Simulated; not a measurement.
# LiF (Fm-3m): V_F, q = −1, part 2 of 2

Aim: the structure, spin and electronic states of V_F in LiF (Fm-3m) with charge −1. The model is a cell of 54 host atoms with 1 F taken out.

Plane-wave PAW DFT, PBEsol; relaxation and single points of a defect supercell at fixed charge in a uniform background.

So far: Set-up; Relaxing the atoms, PBEsol.

## (3) Levels and charges at this geometry

Level of this step: plane-wave PAW DFT, PBEsol; single point of a charged defect supercell on the structure relaxed with PBEsol; PAW set soft_1.

The relaxed structure is kept and the sampling changed to a 2×2×2 shifted mesh. This run also reports how far each state near the gap is spread.

The sampling is now a 2×2×2 shifted mesh.

File qm1.point/input.yaml:

```yaml
crystal:
  checkpoint: "../qm1.relax.run"
  host: checkpoint
total_charge: -1
basis:
  ecutwfc: 420
  xc_grid: 2
hamiltonian:
  xc: pbesol
  pseudopotentials: { kind: paw, paw: { folder: soft_1 }, xc_functional: pbe }
kpoints:
  mp_grid: { grid: [2, 2, 2], shift: [0.5, 0.5, 0.5] }
scf:
  occupations: { method: fermi_dirac, width: 0.01 }
  max_iter: 60
output:
  forces: true
  eigenvalues: true
  charged_corrections:
    epsilon: 2.09
    static_epsilon: 9.46
    defect_position: [0.5, 0.5, 0.5]
  eigenstates: { localisation: true }
  populations: true
  band_densities: [{ bands: [v1, v1] }, { bands: [c1, c1] }]
  write_density: true
  write_potential: true
  volumetric_format: npy
  elf: true
checkpoint:
  read: "../qm1.relax.run"
  write: "../qm1.point.run"
  compress: false
  write_wavefunctions: false
  write_every: 100000
```

Started as:

```console
$ dft run input.yaml --threads 4 --pin off --max-ram 7536MiB --backend cpu --events-out ev --progress --plain --runs-dir out
```

Numbers of over 12 decimals in the logs are rounded to 6 here.

The log of the run:

```text
[...]
crystal.checkpoint: the structure is that of <dir>, a `relax` run, at its step 5: its result, under pbesol at a charge of -1 e; 53 atoms read, 0 with a starting moment; crystal.structure_sha256 for this input is
[...]
Crystal: 53 atoms, lattice volume = 474.394 Å³
Basis set: ecut = 420 eV, 9305 PW (Γ), exchange–correlation on 120×120×120 points (8 copies of the dense FFT grid, shifted against one another)
Bands: 185, of which v1, the nominal top of the filled ones, is band 132 counted from 1 (131 counted from 0)
Symmetry: 1 space group operations
[...]
k-points: 4 of 8 (time reversal used)
[...]
iter 1 solved again at ethr=2.36e-6 eV; its pass at ethr=3.10e-3 eV (dr2=6.24e-3 eV) is discarded
[...]
SCF iter   7: F=-26364.856831 eV  HF=-26364.856831 eV  |F-HF|=2.38e-9  |Δ(HF+E_count)|=   9.46e-9  Δρ=1.11e-6  dr2=6.54e-9  ethr=3.79e-11  ⟨swp⟩=17.0  Hψ=5491  notcnv=0
SCF 1 converged in 7 iterations: F = -26364.856831 eV  dr2 = 6.54e-9
[...]
SCF converged after 7 iterations
Free energy (F): -26364.856831 eV
[...]
Internal energy: -26364.856831 eV  (E = F + TS)
E sigma→0 (E₀):  -26364.856831 eV
Fermi energy:    7.846288 eV
[...]
--- Forces (eV/Å), atoms counted from 1 ---
  atom   1  Li     0.00008072    -0.00009814     0.00021188
  atom   2  F      0.00260131     0.00274279     0.00261873
  [... 21 atoms left out ...]
  atom  24  F     -0.00154929     0.01710835    -0.01716797
  [... 3 atoms left out ...]
  atom  28  Li     0.00247465     0.00230596     0.05766424
  atom  29  F      0.01605431     0.01524598    -0.01060657
  [... 2 atoms left out ...]
  atom  32  Li     0.00228820     0.05756179     0.00208364
  [... 1 atom left out ...]
  atom  34  Li    -0.05783829    -0.00183866    -0.00214876
  [... 4 atoms left out ...]
  atom  39  F     -0.01734590     0.01794625    -0.00196535
  [... 4 atoms left out ...]
  atom  44  Li     0.05772788     0.00169003     0.00238136
  atom  45  F     -0.00996645     0.01570768     0.01602827
  atom  46  Li    -0.00228796    -0.05761889    -0.00195755
  [... 3 atoms left out ...]
  atom  50  Li    -0.00234188    -0.00243489    -0.05777646
  [... 3 atoms left out ...]
  max |Σ_I F_I| component: 9.41e-6 eV/Å
--- Charged-cell corrections in eV (Makov–Payne, q = -1.000 e, ε = 2.090 of the electrons, 9.460 with the ions) ---
[...]
E_corr1          = +1.275759  (monopole, q²α_M/2εL)
  F Makov-Payne    = n/a  (the rows are of the electrons' constant alone; dft place-levels tells what screens the charge)
[...]
--- Band table (eV) ---
[...]
[... further k-points left out ...]
--- Löwdin populations: 53 sites ---
  site symbol       q [e]
     0     Li      2.2263
     1      F      7.7221
  [... 21 atoms left out ...]
    23      F      7.7302
  [... 3 atoms left out ...]
    27     Li      2.4032
    28      F      7.7302
  [... 2 atoms left out ...]
    31     Li      2.4032
  [... 1 atom left out ...]
    33     Li      2.4032
  [... 4 atoms left out ...]
    38      F      7.7302
  [... 4 atoms left out ...]
    43     Li      2.4032
    44      F      7.7302
    45     Li      2.4032
  [... 3 atoms left out ...]
    49     Li      2.4032
  [... 3 atoms left out ...]
  spilling = 0.007242 (of n_electrons = 264.000000)
--- Band densities, each state counted as filled ---
  window                                       electrons  max residual (eV)  cut levels
  bands: [v1, v1]                               2.000000             3.1e-9           0
  bands: [c1, c1]                               2.000000             9.2e-5           0
```

It took 15 s on 4 threads of Intel Xeon Platinum 8488C (Sapphire Rapids), shared host; peak memory 1.9 GiB.

In the SCF lines HF is the Harris–Foulkes energy and dr2 the Hartree energy of the density residual, in eV; the loop may stop once dr2 is under the threshold and the program's other checks hold. Hψ counts applications of the Hamiltonian.

Under PBEsol at a 2×2×2 shifted mesh the largest force component on this structure is 0.06 eV/Å.

States next to the filling edge at the first k-point, on the run's own zero (eigenstates.tsv). The participation number counts the atoms that a state is spread over, of 53; bands count from 0.

```csv
spin,band,energy (eV),occupation,participation,largest share on,share
both,126,-0.037,2.00,19.0,F16,0.08
both,127,-0.025,2.00,19.5,F2,0.08
both,128,-0.025,2.00,19.5,F2,0.08
both,129,0.036,2.00,26.2,F22,0.05
both,130,0.036,2.00,26.1,F10,0.05
both,131,6.764,2.00,10.0,Li28,0.13
both,132,8.806,0.00,48.3,Li1,0.03
both,133,9.633,0.00,47.0,Li28,0.03
both,134,9.925,0.00,34.2,Li32,0.06
both,135,9.926,0.00,34.2,Li34,0.06
both,136,10.252,0.00,46.1,F53,0.05
```

Under PBEsol at the first k-point of a 2×2×2 shifted mesh, the highest filled state is spread over 10 of 53 atoms, and the lowest empty one, 2.04 eV above it, is spread over 48 of 53 atoms.

Löwdin populations of the atoms near the centre, and their excess over far atoms of the same element, which can also hold differences between inequivalent host sites (the log counts sites from 0):

```
atom  distance from the centre (Å)  electrons  excess
Li46                          2.00      2.403   0.176
Li50                          2.01      2.403   0.176
Li44                          2.01      2.403   0.176
Li34                          2.01      2.403   0.176
Li28                          2.01      2.403   0.176
Li32                          2.02      2.403   0.176
 F45                          2.99      7.730   0.008
 F39                          2.99      7.730   0.008
```

Smooth density of the highest filled band in the ac plane at fractional y = 0.500, through the centre, with atoms of F within 0.45 Å of it.

Ten steps, logarithmic in the rise over the least value, from '_' (0.00 Å⁻³) to '@' (0.13 Å⁻³), each cell a mean:
```
::::::..____________..::::::....______________....
..::----______________::==::....________________..
..::==**::..__________::**==::..________..________
__..::++%%**..........++%%++..__________::::______
______--%%##--..----::==%%##--__________..::..____
________--==..--++++++--::==::____________________
__________..--++**####**++--::..__________________
______..::--++**##%%%%%%##**++==::..______________
________..==++##%%%%@@@@%%%%##**==::______________
....__....--++##%%@@@@@@@@@@%%##**--__..__........
::::----**--==**%%@@@@@@@@@@@@%%##++..==++::--::..
::::==**@@##::++##@@@@@@@@@@@@@@%%**--++@@##++--::
..::--==**##--==**%%@@@@@@@@@@@@%%##++::####==--::
......::..--..::++##%%@@@@@@@@@@%%##**==..--......
........______..==**##%%@@@@@@@@%%##**++::______..
______________..::==++##%%%%%%%%%%##**==--..______
________________..::--==**########**++--::..______
______________________..::==++****++--....________
______....__________..++##==::====--..++##==______
______..::..__________==%%##--..::::__++@@##..____
________....________..--**++--____..__..++**++::..
..__________________..::====..____________--++--::
....________________..::::--::____________..::::::
......______________....::::....____________....::
```
Columns run along a (8.8 Å), rows up along c (8.8 Å). Atoms in or near the plane, at fractional coordinates: F at (0.17, 0.17), F at (0.16, 0.50), F at (0.16, 0.84), F at (0.50, 0.16), F at (0.50, 0.84), F at (0.84, 0.16), F at (0.84, 0.50), F at (0.83, 0.83).

Smooth density of the lowest empty band in the ac plane at fractional y = 0.500, through the centre, with atoms of F within 0.45 Å of it.

Ten steps, logarithmic in the rise over the least value, from '0' (0.02 × 1e-2 Å⁻³) to '9' (4.06 × 1e-2 Å⁻³), each cell a mean:
```
4433455543212334444345555
4224245553133134431122455
4258734553378623431586345
5359972454279842442599625
5436872355336642443279724
5542331355431211344324413
5555433455543112345442224
4555555566554322344444444
4334455566554432233334444
3123245555555433221122344
2158623455555443320366323
3159951344554444431379722
3226851134444555543169831
3332430123344555555325521
4443322222234556655543223
4444444332234556655555444
4433444443223455555445555
4201244543100345553113455
5247623443144234542365245
5349972443268833553599635
5436983244258962454379834
5542552244325641455436623
5554322344431112455543224
5555554444333233455555444
```
Columns run along a (8.8 Å), rows up along c (8.8 Å). Atoms in or near the plane, at fractional coordinates: F at (0.17, 0.17), F at (0.16, 0.50), F at (0.16, 0.84), F at (0.50, 0.16), F at (0.50, 0.84), F at (0.84, 0.16), F at (0.84, 0.50), F at (0.83, 0.83).

ELF in the ac plane at fractional y = 0.500, through the centre, with atoms of F within 0.45 Å of it. It is the smooth field of the valence electrons, not physical close to the nuclei.

Ten even steps from '_' (0.02) to '@' (1.00), each cell a mean:
```
..--++==::________::==++--..______..--==--..______
::**####**==..____==######++::____--**####++::____
::**########==____==####**##**::__--########**::__
__++##**++##**::__::**##++**##++__..**##****##++..
__::**##**####==____==########**::__--####**####--
____::**######==____..--**####**::____==########==
______..--++==::________::==++==..______::++**++::
____________..__..::==--......______________....__
__--==--..______--**%%%%**--..______--==--..______
::**####**::__..==%%@@@@@@%%++..__::++####**--____
::**######**::__==%%@@@@@@@@@@++....**########--__
__++##**++##**..::##@@@@@@@@@@%%--..==##**++##**..
__::**##**####--__==%%@@@@@@@@@@**..::**##**####==
____--**######==__..++%%@@@@@@@@##::__::**######++
______::++**++--____..==##@@@@%%**::____::==**++--
__________..::________..::==**++--..________....__
__::==--..________..::::..........__..::::..______
..++####**--______==**##**--..____..==**##++::____
..**########==____++########==..__::**######**--__
__==##**++####::__--####++####==__..++##**++##**..
__..**##**####++__..++##****##**..__--####++####==
____::**######++..__::++######**::____==########++
______..==****--______..==****++::______--++****--
__________......__________..::::__________..::::__
```
Columns run along a (8.8 Å), rows up along c (8.8 Å). Atoms in or near the plane, at fractional coordinates: F at (0.17, 0.17), F at (0.16, 0.50), F at (0.16, 0.84), F at (0.50, 0.16), F at (0.50, 0.84), F at (0.84, 0.16), F at (0.84, 0.50), F at (0.83, 0.83).

From the caveats of place-levels on the PBEsol run of this state at a 2×2×2 shifted mesh, each cut to its opening words:

- charge −1: its alignment with the host at atomic sites is doubtful: the cell is too small to show whether the defect's potential has decayed: take a larger one

## (4) What came out

```yaml
charge: −1
total_moment: none, the run has no spin polarisation
energy_gained_in_the_first_finished_relaxation_of_this_state_as_set_up: 0.64 eV, from the randomly displaced start
largest_displacement_from_the_ideal_sites: 0.08 Å
atoms_nearest_to_the_centre: Li 2.00, Li 2.01, Li 2.01, Li 2.01, Li 2.01, Li 2.02 Å
correction_by_place_levels_image_charge_and_alignment_pbesol: 0.45 eV
highest_filled_state_at_the_first_k_point: spread over 10 of 53 atoms
lowest_empty_state_at_the_first_k_point: 2.04 eV above it, spread over 48 of 53 atoms
```

At charge −1 the cell relaxes by 0.64 eV from its start (a figure that depends in part on that start) in its first finished relaxation; after the last one (PBEsol) atoms stand up to 0.08 Å from the ideal sites; at the first k-point the highest filled state is spread over 10 of 53 atoms and the lowest empty one lies 2.04 eV above it. place-levels (PBEsol) holds charge −1 at 0 μB, and puts (0/−1) at 7.20 eV above the valence top, with a gap of 8.31 eV. The energy fell by 0.641 eV from the randomly displaced start; against the sites as typed, F24 ends farthest off, by 0.08 Å, once the mean shift is taken out. Against a neutral run at the same places, place-levels reads the difference in charge as narrow (0.74 Å where it is widest against the cell, wide from 1.24 Å); the carrier so read can be that of either run. Keep in mind: the images are only 8.8 Å apart; PBEsol makes the gap too small and tends to spread out bound carriers.

[Logs are printed without paths, hosts, clocks, repeated set-up lines and the standing remarks that a program may print on its own settings, such as how far it seeks lower states.]

[Hosts, paths, dates, database ids (printed as entryN), source tags and the programs' standing remarks are cut or masked in the printed files.]

[A defect's name tells the site on which it was built; relaxed atoms can leave that site.]

[For some hosts the program warned that the k-mesh of the response run may be too coarse for force constants and the static dielectric constant; such warnings are not shown here.]
